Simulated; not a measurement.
# Angle-resolved view of bilayer NdI2

How far below the vacuum do the levels of bilayer NdI2 lie, and where along the normal do they sit? Spin–orbit coupling is left out of the bands unless a step names it.

Method: DFT, PBEsol+U, plane-wave PAW, default files, scalar-relativistic.

This is a report of a sequence of runs, with most program output left out.

In doubt: a part-filled 4f shell, where there is one, can sit in one of many states, so energies may not be the lowest and differences between runs may mislead; derivatives with an open 4f shell can jump between states, which bears on forces and vibrations.

## (1) Set-up

Symmetry: I4/mmm, No. 139, tetragonal system. Conventional cell: a = 3.885 Å, b = 3.885 Å, c = 14.573 Å, α = 90.00°, β = 90.00°, γ = 90.00°. Nd has 8 I at 3.33 Å nearest. Nearest to I lie 4 Nd at 3.33 Å. Farther neighbours and most contacts between anions are not listed.

## (2) The crystal that the slab is cut from

The crystal itself, as given and without relaxation, is the reference for what the surface changes.

input.yaml reads:

```yaml
crystal:
  lattice:
    - [-1.942339976, 1.942339976, 7.286382463]
    - [1.942339976, -1.942339976, 7.286382463]
    - [1.942339976, 1.942339976, -7.286382463]
  atoms:
    - { symbol: Nd, position: [0.0, 0.0, 0.0], spin: 3.0 }
    - { symbol: I, position: [0.37042194, 0.37042194, 0.0] }
    - { symbol: I, position: [0.62957806, 0.62957806, 0.0] }
magnetization:
  spin_polarized: true
kpoints:
  mp_grid: { grid: [8, 8, 8] }
scf:
  occupations: { method: fermi_dirac, width: 0.05 }
  n_extra_bands: 4
hamiltonian:
  xc: pbesol
  pseudopotentials: { kind: paw }
  hubbard:
    projectors: ortho-atomic
    sites: [{ species: Nd, l: f, u_eff: 6 }]
output:
  forces: true
  stress: true
```

The run is started by

```sh
$ dft run input.yaml --threads 4 --pin off --max-ram 14336MiB --backend cpu --events-out ev --progress --plain --runs-dir out
```

The job ended after 7.9 min (4 threads of Arm Neoverse V1, shared host; peak memory 1.8 GiB; 29 min of CPU time).

This step gave:

```
free energy             : -22103.5768 eV
energy at zero smearing : -22103.5751 eV
smearing term TS        : 0.003314 eV
Fermi energy            : 8.830 eV
magnetization           : 4.000 μB
absolute magnetization  : 4.144 μB
site moments            : 3.887, -0.02744, -0.02744 μB
symmetry operations     : 2
pressure                : 2.288 GPa
```

This run is spin-polarised, with a net moment of 4.00 μB a cell.

## (3) Relaxing the atoms

System of this step: NdI2. The cell holds 6 atoms: 4 I and 2 Nd. Its edges and angles: a = 3.885 Å, b = 3.885 Å, c = 26.063 Å, α = 90.0°, β = 90.0°, γ = 90.0°. It derives from NdI2. How the cell was made: sheets cut from a layered crystal; 2 sheets. Regions: L1, 1 atom (1 I); L2, 1 atom (1 Nd); L3, 1 atom (1 I); rest, 3 atoms (2 I and 1 Nd). Vacuum lies along c.

Levels and vacuum steps follow bond lengths, so the atoms are relaxed first. A dispersion term is on, which sets the spacing of the sheets.

input.yaml reads:

```yaml
crystal:
  lattice:
    - [3.884679952, 0.0, 0.0]
    - [0.0, 3.884679952, 0.0]
    - [0.0, 0.0, 26.0630036789]
  atoms:
    - { symbol: I, position: [0.5, 0.5, 0.712235777] }
    - { symbol: Nd, position: [0.0, 0.0, 0.639784012], spin: 3.0 }
    - { symbol: I, position: [0.5, 0.5, 0.567332248] }
    - { symbol: I, position: [0.0, 0.0, 0.432667752] }
    - { symbol: Nd, position: [0.5, 0.5, 0.360215988], spin: 3.0 }
    - { symbol: I, position: [0.0, 0.0, 0.287764223] }
magnetization:
  spin_polarized: true
kpoints:
  mp_grid: { grid: [8, 8, 1] }
scf:
  occupations: { method: fermi_dirac, width: 0.05 }
  n_extra_bands: 8
hamiltonian:
  xc: pbesol
  pseudopotentials: { kind: paw }
  dispersion: d3bj
  hubbard:
    projectors: ortho-atomic
    sites: [{ species: Nd, l: f, u_eff: 6 }]
output:
  forces: true
  write_potential: true
  volumetric_format: []
relax:
  f_tol: 0.03
  max_steps: 45
```

Wall time 48 min (4 threads); peak memory 3.6 GiB.

Relaxation path:

| step | energy less that of the first step (eV) | largest force component (eV/Å) |
| --- | --- | --- |
| 1 | 0.0000 | 0.1389 |
| 2 | -0.0556 | 0.1008 |
| 3 | -0.0844 | 0.0216 |
| 4 | -0.7714 | 0.0609 |
| 5 | -0.7739 | 0.0341 |
| 6 | -0.7744 | 0.0045 |
| 7 | -0.7744 | 0.0015 |
| 7 | -0.7744 | 0.0015 |

The atoms that moved most (Å):

| atom | dx | dy | dz | length |
| --- | --- | --- | --- | --- |
| Nd5 | 0.000 | 0.000 | 0.347 | 0.347 |
| Nd2 | 0.000 | 0.000 | -0.347 | 0.347 |
| I3 | 0.023 | 0.000 | -0.337 | 0.338 |
| I4 | 0.023 | 0.000 | 0.337 | 0.338 |
| I6 | -0.024 | 0.000 | 0.326 | 0.327 |
| I1 | -0.024 | 0.000 | -0.326 | 0.327 |

The relaxed structure:

```cif
data_structure
_symmetry_space_group_name_H-M 'P 1'
_symmetry_Int_Tables_number 1
_cell_length_a 3.8847
_cell_length_b 3.8847
_cell_length_c 26.0630
_cell_angle_alpha 90.000
_cell_angle_beta 90.000
_cell_angle_gamma 90.000
_cell_volume 393.31
loop_
_atom_site_label
_atom_site_type_symbol
_atom_site_fract_x
_atom_site_fract_y
_atom_site_fract_z
_atom_site_occupancy
I1 I 0.49391 0.50000 0.69971 1
Nd2 Nd 0.00004 0.00000 0.62645 1
I3 I 0.50605 0.50000 0.55439 1
I4 I 0.00605 0.00000 0.44561 1
Nd5 Nd 0.50004 0.50000 0.37355 1
I6 I 0.99391 0.00000 0.30029 1
```

Numbers from this step:

| Quantity | Value |
| --- | --- |
| free energy | -44209.0992 eV |
| energy at zero smearing | -44209.0963 eV |
| smearing term TS | 0.005835 eV |
| Fermi energy | 2.742 eV |
| absolute magnetization | 8.288 μB |
| site moments | -0.02749, 3.889, -0.02505, 0.02505, -3.889, 0.02749 μB |
| work function, upper face | 4.762 eV |
| work function, lower face | 4.762 eV |

The relaxation ends 129 meV an atom lower, with a largest force component of 0.0015 eV/Å.

## (4) Layer-resolved bands, DOS and potential

This is the main run. States are solved along the surface zone's path and weighed by where they lie along the normal, since photoemission sees the top layers.

input.yaml reads:

```yaml
crystal:
  lattice:
    - [3.884679952, 0.0, 0.0]
    - [0.0, 3.884679952, 0.0]
    - [0.0, 0.0, 26.0630036789]
  atoms:
    - { symbol: I, position: [0.4939136214, 0.5, 0.6997098488] }
    - { symbol: Nd, position: [4.04162e-05, 0.0, 0.626454396], spin: 3.0 }
    - { symbol: I, position: [0.5060460946, 0.5, 0.5543925955] }
    - { symbol: I, position: [0.0060455025, 0.0, 0.4456069779] }
    - { symbol: Nd, position: [0.5000402371, 0.5, 0.3735459166], spin: 3.0 }
    - { symbol: I, position: [-0.0060858718, 0.0, 0.3002902652] }
magnetization:
  spin_polarized: true
kpoints:
  mp_grid: { grid: [10, 10, 1] }
scf:
  occupations: { method: fermi_dirac, width: 0.05 }
  n_extra_bands: 12
hamiltonian:
  xc: pbesol
  pseudopotentials: { kind: paw }
  hubbard:
    projectors: ortho-atomic
    sites: [{ species: Nd, l: f, u_eff: 6 }]
output:
  forces: true
  write_potential: true
  volumetric_format: []
  dos:
    projected: true
    de: 0.05
    e_range: [-30, 12]
    method: { smearing: { sigma: 0.15, scheme: gaussian } }
  eigenstates:
    kpoints:
      - [0.5, 0.5, 0.0]
      - [0.475, 0.475, 0.0]
      - [0.45, 0.45, 0.0]
      - [0.425, 0.425, 0.0]
      - [0.4, 0.4, 0.0]
      - [0.375, 0.375, 0.0]
      # [... 40 more points ...]
      - [0.5, 0.42857143, 0.0]
      - [0.5, 0.46428571, 0.0]
    e_range: [-8.0, 4.0]
    unfold:
      supercell_matrix: [[1, 0, 0], [0, 1, 0], [0, 0, 1]]
      layers:
        axis: 3
        edges: [0.146816, 0.409576, 0.409676, 0.590323, 0.590423, 0.853184]
```

The job ended after 9.8 min (4 threads; peak memory 2.3 GiB; 37 min of CPU time).

This step gave:

```yaml
free_energy: -44207.1933 eV
energy_at_zero_smearing: -44207.1911 eV
smearing_term_ts: 0.004454 eV
fermi_energy: 2.751 eV
magnetization: 8.000 μB
absolute_magnetization: 8.293 μB
site_moments: -0.02797, 3.890, -0.02841, -0.02841, 3.890, -0.02797 μB
symmetry_operations: 4
zero_of_energy: Fermi level
share_of_occupied_states_in_no_projected_shell: 0.004 of the occupied states in the window
dos_at_the_fermi_level: 0.615 states/eV/cell
work_function_upper_face: 4.753 eV
work_function_lower_face: 4.753 eV
```

A(k,E), total, spin up over k along the path and E. Zero: Fermi level.

Ten even steps from '0' (0.0 eV⁻¹) to '9' (13.1 eV⁻¹), each cell a mean:
```
233342110011011013355542234322
000002000000100021000000110000
002222422211112100000000012200
220000021011110000000000110022
000000001100000001100002000000
000000000110000221122220000000
000000000013343110011100000000
999999999887766788888899999999
111111111222332222211111111111
000000000000000001222210000000
222211122369986555432222222222
000011124663334322233345200000
000002455421112310000000331000
223466541000000133222222233322
777653211100000001111111125776
433221111011111122211111233334
000000000111111100122222200000
000000000000000000000000000000
000000000000000000000000000000
000000000000000000000000000000
000000000000000000000000000000
000000000000000000000000000000
```
Columns: k along the path (Å⁻¹) from 0 to 2.76; rows upwards: E (eV) from -7.7 to 3.39.

A(k,E), total, spin dn over k along the path and E. Zero: Fermi level.

Ten even steps from '0' (0.0 eV⁻¹) to '9' (10.4 eV⁻¹), each cell a mean:
```
000112000001110022112101333100
001333431111111210000000013100
332000142111111000000000220233
000000002100000011110012100000
000000000210001321123210000000
000000000013332000000000000000
000000000000000000000000000000
000000000000000000000000000000
000000000000000000000000000000
000000000002321112333320000000
333221123589898765543333333333
000011236753335322223445400000
000014666421112421011100342000
345787641000000044322223355543
987653221111111111233223335789
343321111100000123210001233343
000000000011111000023332100000
000000000000000000000000000000
000000000000000000000000000000
000000000000000000000000000000
000000000000000000000000000000
000000000000000000000000000000
```
Columns: k along the path (Å⁻¹) from 0 to 2.76; rows upwards: E (eV) from -7.7 to 3.39.

A(k,E), top over k along the path and E. Zero: Fermi level.

Values in eV⁻¹, 12 rows by 16 columns, each cell a mean:
```
0.7 1.4 2.4 1.8 0.7 0.8 1.2 1.0 1.3 1.8 1.8 1.8 1.3 2.1 1.8 0.7
1.2 1.1 0.9 2.1 2.1 1.0 1.0 1.0 0.6 0.3 0.1 0.1 0.5 1.4 1.1 1.2
0.1 0.1 0.1 0.1 1.0 1.2 0.3 0.7 1.4 1.5 1.5 1.5 1.2 0.2 0.1 0.1
0.5 0.5 0.4 0.4 0.6 1.6 3.0 2.3 1.5 1.3 1.4 1.3 0.9 0.6 0.5 0.5
3.3 3.5 3.6 3.8 3.6 3.1 2.5 2.8 3.1 3.0 3.0 3.0 3.4 3.5 3.3 3.2
1.3 1.2 0.8 0.7 1.1 2.9 4.7 3.8 2.9 2.7 2.4 2.2 1.5 1.2 1.3 1.2
0.1 0.2 0.9 2.8 4.3 3.1 1.3 2.2 2.1 1.0 1.4 1.6 2.2 1.9 0.3 0.1
3.8 4.4 5.0 3.4 1.3 0.3 0.1 0.2 1.4 2.6 1.8 1.6 1.6 2.2 3.7 3.6
2.3 1.6 0.7 0.5 0.9 1.2 1.0 1.1 1.1 1.2 1.4 1.4 1.9 2.2 2.2 2.4
0.1 0.1 0.0 0.0 0.0 0.1 0.3 0.2 0.1 0.0 0.4 0.7 0.3 0.1 0.1 0.1
0.0 0.0 0.0 0.0 0.0 0.0 0.0 0.0 0.0 0.0 0.0 0.0 0.0 0.0 0.0 0.0
0.0 0.0 0.0 0.0 0.0 0.0 0.0 0.0 0.0 0.0 0.0 0.0 0.0 0.0 0.0 0.0
```
Columns: k along the path (Å⁻¹) from 0 to 2.76; rows upwards: E (eV) from -7.7 to 3.39.

A(k,E), middle over k along the path and E. Zero: Fermi level.

Ten even steps from '0' (0.0 eV⁻¹) to '9' (7.0 eV⁻¹), each cell a mean:
```
222321000001010012233321234222
000111100000100110000000012000
223211121211112100000000011322
210000001001110000000000000022
000000000000000000000000000000
000000000000000000000000000000
000000000000000000000000000000
000000000000000000000000000000
000000000000000000000000000000
000000000012321112233310000000
333322235699999877754444333333
000012245688886543345577300000
000014657831114510000001642000
566775573000000143222223366655
766677521100000112122211124677
777753222100000145510011377777
110000000122122100255655410011
000000000000000000000000000000
000000000000000000000000000000
000000000000000000000000000000
000000000000000000000000000000
000000000000000000000000000000
```
Columns: k along the path (Å⁻¹) from 0 to 2.76; rows upwards: E (eV) from -7.7 to 3.39.

Peaks of A(k,E) at the labelled points: for each region the eleven nearest the zero at most, each over 6 % of that point's highest, and the highest may be left out; weight and spread sum the levels within three half widths or 0.3 eV, so near peaks share levels. Peaks of the spectral function, the first 40 of 99 rows:

| point | weight on | E (eV) | A (1/eV) | weight near the peak | rms spread of levels (eV) |
| --- | --- | --- | --- | --- | --- |
| M | total | -3.92 | 33.51 | 12 | 0.141 |
| M | total | -3.6 | 16.27 | 8 | 0.161 |
| M | total | -3.48 | 15.45 | 4 | 0.064 |
| M | total | -1.88 | 16.91 | 4 | 0.039 |
| M | total | -1.82 | 16.91 | 4 | 0.039 |
| M | total | -0.54 | 26.95 | 8 | 0.083 |
| M | total | -0.42 | 20.37 | 8 | 0.083 |
| M | total | -0.34 | 18.03 | 8 | 0.083 |
| M | total | 1.72 | 12.74 | 2 | 0 |
| M | total | 2.04 | 12.77 | 2 | 0 |
| M | total | 3.38 | 13.16 | 2 | 0 |
| M | top | -3.86 | 11.46 | 4.19 | 0.143 |
| M | top | -3.6 | 3.613 | 2.323 | 0.151 |
| M | top | -3.48 | 3.261 | 0.806 | 0.064 |
| M | top | -1.88 | 5.37 | 1.257 | 0.039 |
| M | top | -1.82 | 5.283 | 1.257 | 0.039 |
| M | top | -0.54 | 13.17 | 3.917 | 0.083 |
| M | top | -0.42 | 10.03 | 3.917 | 0.083 |
| M | top | -0.34 | 8.764 | 3.917 | 0.083 |
| M | top | 1.72 | 3.758 | 0.589 | 0 |
| M | top | 2.04 | 3.71 | 0.58 | 0 |
| M | top | 3.38 | 3.841 | 0.582 | 0 |
| M | middle | -4.2 | 5.396 | 1.991 | 0.122 |
| M | middle | -4.16 | 5.512 | 2.685 | 0.136 |
| M | middle | -3.92 | 8.321 | 2.956 | 0.141 |
| M | middle | -3.88 | 8.177 | 3.615 | 0.186 |
| M | middle | -3.6 | 9.04 | 3.351 | 0.153 |
| M | middle | -3.48 | 8.919 | 2.386 | 0.064 |
| M | middle | -1.88 | 6.161 | 1.484 | 0.039 |
| M | middle | -1.82 | 6.338 | 1.484 | 0.039 |
| M | middle | 1.72 | 5.217 | 0.82 | 0 |
| M | middle | 2.04 | 5.341 | 0.839 | 0 |
| M | middle | 3.38 | 5.471 | 0.834 | 0 |
| Γ | total | -2.3 | 19.37 | 4 | 0.032 |
| Γ | total | -1.92 | 37.62 | 12 | 0.072 |
| Γ | total | -1.78 | 41.5 | 14 | 0.116 |
| Γ | total | -1.58 | 15.86 | 8 | 0.087 |
| Γ | total | -0.64 | 25.52 | 4 | 0.007 |
| Γ | total | -0.14 | 20.79 | 6 | 0.071 |
| Γ | total | 0.48 | 12.15 | 2 | 0.014 |

The DOS has structure finer than the step of the table below, so its rows give means over 1 eV, whole bins alone (the curve runs from -19.7 to 3.17 eV). Peaks (eV: height): total -17.4: 12.0, -12.8: 16.2, -2.2: 10.8, -0.5: 19.4; I 5p -4.0: 7.32, -3.4: 8.17, -2.2: 9.51, -1.8: 9.61; Nd 4f -0.5: 18.7; I 5s -12.8: 14.5; Nd 5d -3.5: 1.09, -2.2: 0.971, 1.6: 2.29, 2.2: 2.77.

* holds the states left over by the projection beside any projected weight of its own. DOS against E, zero at the Fermi level; means over each step; 7 of 8 lines; values in states/eV/cell:

| E (eV) | total | I 5p | Nd 4f | I 5s | Nd 5d | Nd 6s | Nd 6p* |
| --- | --- | --- | --- | --- | --- | --- | --- |
| -19 | 0 | 0 | 0 | 0 | 0 | 0 | 0 |
| -18 | 2.90 | 0.0454 | 2.0e-4 | 0.0485 | 0.0162 | 0.0156 | 0 |
| -17 | 3.71 | 0.0423 | 2.4e-4 | 0.0486 | 0.0156 | 0.0127 | 0 |
| -16 | 5.39 | 0.0773 | 3.2e-4 | 0.0975 | 0.0307 | 0.0275 | 0 |
| -15 | 4.7e-4 | 0 | 0 | 0 | 0 | 0 | 0 |
| -14 | 0.167 | 9.9e-4 | 2.0e-5 | 0.132 | 5.6e-4 | 0.0283 | 0.00433 |
| -13 | 7.38 | 0.0342 | 0.00468 | 6.56 | 0.321 | 0.205 | 0.250 |
| -12 | 0.453 | 9.3e-4 | 8.5e-4 | 0.429 | 0.0152 | 7.1e-4 | 0.00549 |
| -11 | 0 | 0 | 0 | 0 | 0 | 0 | 0 |
| -10 | 0 | 0 | 0 | 0 | 0 | 0 | 0 |
| -9 | 0 | 0 | 0 | 0 | 0 | 0 | 0 |
| -8 | 0 | 0 | 0 | 0 | 0 | 0 | 0 |
| -7 | 0 | 0 | 0 | 0 | 0 | 0 | 0 |
| -6 | 3.1e-5 | 2.3e-5 | 0 | 0 | 0 | 5.1e-6 | 0 |
| -5 | 2.13 | 1.68 | 0.00609 | 0.0148 | 0.224 | 0.181 | 0.0210 |
| -4 | 7.12 | 5.82 | 0.0389 | 0.0870 | 0.785 | 0.276 | 0.105 |
| -3 | 6.44 | 5.57 | 0.0578 | 0.0623 | 0.549 | 0.0890 | 0.119 |
| -2 | 8.10 | 7.23 | 0.163 | 0.0280 | 0.568 | 0.0232 | 0.0847 |
| -1 | 3.95 | 0.253 | 3.61 | 0.00116 | 0.0421 | 0.00573 | 0.0348 |
| 0 | 4.40 | 0.148 | 4.01 | 0.00243 | 0.199 | 0.00518 | 0.0378 |
| 1 | 1.65 | 0.128 | 0.0411 | 0.00298 | 1.37 | 0.0223 | 0.0865 |
| 2 | 2.56 | 0.147 | 0.0289 | 0.00912 | 2.04 | 0.104 | 0.229 |

This run's widths, added to any smearing of the DOS itself: Gaussian 0.15 eV, Lorentzian 0.1 eV. Intensity against binding energy, zero at the Fermi level; values in % of the maximum within 13 eV:

| binding energy (eV) | 21.2 eV | 150 eV | 1486.7 eV | 2150 eV | 9251.7 eV |
| --- | --- | --- | --- | --- | --- |
| -1 | 0.405 | 0.416 | 0.542 | 0.420 | 0.0993 |
| 0 | 4.00 | 9.17 | 9.67 | 6.40 | 0.590 |
| 1 | 3.93 | 5.85 | 6.77 | 4.86 | 0.807 |
| 2 | 95.5 | 3.42 | 42.7 | 50.9 | 25.6 |
| 3 | 57.6 | 1.45 | 25.3 | 30.5 | 15.6 |
| 4 | 76.8 | 1.66 | 33.3 | 40.2 | 20.8 |
| 5 | 16.3 | 0.350 | 7.38 | 8.94 | 4.70 |
| 6 | 0.730 | 0.0460 | 0.379 | 0.445 | 0.234 |
| 7 | 0.323 | 0.0302 | 0.202 | 0.236 | 0.133 |
| 8 | 0.189 | 0.0234 | 0.154 | 0.182 | 0.114 |
| 9 | 0.126 | 0.0208 | 0.150 | 0.180 | 0.128 |
| 10 | 0.0900 | 0.0223 | 0.187 | 0.231 | 0.185 |
| 11 | 0.0679 | 0.0346 | 0.335 | 0.423 | 0.376 |
| 12 | - | 0.160 | 1.63 | 2.09 | 2.04 |
| 13 | - | 4.32 | 45.8 | 58.9 | 59.0 |
| 14 | - | 0.0883 | 1.08 | 1.39 | 1.26 |
| 15 | - | 0.0500 | 1.10 | 1.41 | 0.984 |
| 16 | - | 2.19 | 69.9 | 89.6 | 57.7 |
| 17 | - | 0.393 | 12.4 | 15.9 | 10.2 |
| 18 | - | 0.411 | 12.7 | 16.3 | 10.6 |
| 19 | - | 0.0228 | 0.599 | 0.766 | 0.501 |

Maxima picked by a test of local sharpness, so broad peaks and shoulders can be missing; peaks within 0.45 eV of a curve's cut are left out. Valence peaks, by row:

| photon energy (eV) | binding energy (eV) | height (% of the maximum within 13 eV) | main shell | its share (%) |
| --- | --- | --- | --- | --- |
| 21.2 | 4.05 | 79.26 | I 5p | 89.3 |
| 21.2 | 3.5 | 90.26 | I 5p | 89.38 |
| 21.2 | 2.2 | 100 | I 5p | 91.47 |
| 21.2 | 1.95 | 95.74 | I 5p | 93.31 |
| 21.2 | 0.5 | 30.03 | Nd 4f | 78.92 |
| 150 | 12.75 | 7.522 | I 5s | 98.43 |
| 150 | 0.5 | 100 | Nd 4f | 99.92 |
| 1487 | 17.45 | 96.18 | Nd 5p | 98.72 |
| 1487 | 16.15 | 83.59 | Nd 5p | 97.87 |
| 1487 | 12.8 | 77.83 | I 5s | 96.5 |
| 1487 | 4.05 | 34.41 | I 5p | 88.75 |
| 1487 | 3.45 | 39.51 | I 5p | 89.32 |
| 1487 | 2.2 | 43.99 | I 5p | 90.7 |
| 1487 | 1.9 | 43.17 | I 5p | 90.85 |
| 1487 | 0.5 | 100 | Nd 4f | 97.45 |
| 2150 | 17.45 | 123.2 | Nd 5p | 98.77 |
| 2150 | 16.15 | 107 | Nd 5p | 97.93 |
| 2150 | 12.8 | 100 | I 5s | 97.11 |
| 2150 | 4.05 | 41.51 | I 5p | 90.21 |
| 2150 | 3.45 | 47.54 | I 5p | 91.07 |
| 2150 | 2.2 | 52.68 | I 5p | 92.94 |
| 2150 | 1.9 | 51.37 | I 5p | 93.7 |
| 2150 | 0.5 | 63.34 | Nd 4f | 95.3 |
| 9252 | 17.45 | 79.25 | Nd 5p | 98.59 |
| 9252 | 16.15 | 69.08 | Nd 5p | 97.46 |
| 9252 | 12.8 | 100 | I 5s | 99.02 |
| 9252 | 4.05 | 21.44 | I 5p | 91.55 |
| 9252 | 3.45 | 24.36 | I 5p | 93.32 |
| 9252 | 2.2 | 26.62 | I 5p | 96.63 |
| 9252 | 1.9 | 25.91 | I 5p | 97.6 |

From the Fermi level. The planar mean, electrostatic potential by z:

| z (Å) | planar mean, electrostatic potential (eV) |
| --- | --- |
| 0.0 | 4.75 |
| 0.5 | 4.75 |
| 1.0 | 4.75 |
| 1.5 | 4.75 |
| 2.0 | 4.75 |
| 2.5 | 4.75 |
| 3.0 | 4.75 |
| 3.5 | 4.75 |
| 4.0 | 4.75 |
| 4.5 | 4.75 |
| 5.0 | 4.74 |
| 5.5 | 4.70 |
| 6.0 | 4.51 |
| 6.5 | 3.70 |
| 7.0 | 0.341 |
| 7.5 | -1.85 |
| 8.0 | -2.27 |
| 8.5 | -3.49 |
| 9.0 | -4.33 |
| 9.5 | -7.29 |
| 10.0 | -7.27 |
| 10.5 | -4.37 |
| 11.0 | -3.75 |
| 11.5 | -2.23 |
| 12.0 | -1.98 |
| 12.5 | 0.689 |
| 13.0 | 3.15 |
| 13.5 | 1.25 |
| 14.0 | -1.89 |
| 14.5 | -2.05 |
| 15.0 | -3.65 |
| 15.5 | -4.00 |
| 16.0 | -7.01 |
| 16.5 | -7.48 |
| 17.0 | -4.80 |
| 17.5 | -3.46 |
| 18.0 | -2.51 |
| 18.5 | -1.83 |
| 19.0 | -0.218 |
| 19.5 | 3.46 |
| 20.0 | 4.47 |
| 20.5 | 4.69 |
| 21.0 | 4.74 |
| 21.5 | 4.75 |
| 22.0 | 4.75 |
| 22.5 | 4.75 |
| 23.0 | 4.75 |
| 23.5 | 4.75 |
| 24.0 | 4.75 |
| 24.5 | 4.75 |
| 25.0 | 4.75 |
| 25.5 | 4.75 |

Sums over each group's atoms; left-over states aren't shared out by site. Site centres, by row:

| group | element | shell | occupied states | centre of occupied part (eV) | centre up to the window's top (eV) |
| --- | --- | --- | --- | --- | --- |
| layer 1 | I | 5s | 1.881 | -12.64 | -12.54 |
| layer 1 | I | 5p | 5.231 | -3.094 | -2.955 |
| layer 2 | Nd | 6s | 0.4345 | -7.285 | -5.391 |
| layer 2 | Nd | 5p | 5.746 | -16.85 | -16.85 |
| layer 2 | Nd | 5d | 1.336 | -4.662 | -0.1206 |
| layer 2 | Nd | 4f | 3.925 | -0.5631 | -0.5282 |
| layer 3 | I | 5s | 1.878 | -12.74 | -12.6 |
| layer 3 | I | 5p | 5.215 | -3.265 | -3.136 |
| other layers | I | 5s | 3.758 | -12.69 | -12.57 |
| other layers | I | 5p | 10.45 | -3.179 | -3.045 |
| other layers | Nd | 6s | 0.4345 | -7.285 | -5.391 |
| other layers | Nd | 5p | 5.746 | -16.85 | -16.85 |
| other layers | Nd | 5d | 1.336 | -4.662 | -0.1206 |
| other layers | Nd | 4f | 3.925 | -0.5631 | -0.5282 |

Window up to 3.2 eV. Shell moments, by row:

| element | shell | occupied states an atom | centre of occupied part (eV) | rms width of occupied part (eV) | centre up to the window's top (eV) | rms width up to the window's top (eV) |
| --- | --- | --- | --- | --- | --- | --- |
| I | 5s | 1.879 | -12.69 | 1.666 | -12.57 | 2.154 |
| I | 5p | 5.223 | -3.179 | 1.621 | -3.045 | 1.812 |
| Nd | 6s | 0.4345 | -7.285 | 4.774 | -5.391 | 5.752 |
| Nd | 5p | 5.746 | -16.85 | 0.6897 | -16.85 | 0.6897 |
| Nd | 6p* | 0.3289 | -6.741 | 5.054 | -1.878 | 5.787 |
| Nd | 5d | 1.336 | -4.662 | 3.859 | -0.1206 | 3.919 |
| Nd | 4f | 3.925 | -0.5631 | 0.5636 | -0.5282 | 0.6313 |

[end of part 1 of 2]

[Logs are printed without paths, hosts, clocks, repeated set-up lines and the standing remarks that a program may print on its own settings, such as how far it seeks lower states.]

[Hosts, paths, dates, database ids (printed as entryN), source tags and the programs' standing remarks are cut or masked in the printed files.]

[Maps of the electrostatic potential energy from the program leave out the sawtooth potential of an applied field or a dipole correction, so their vacuum need not be flat; work functions include it.]
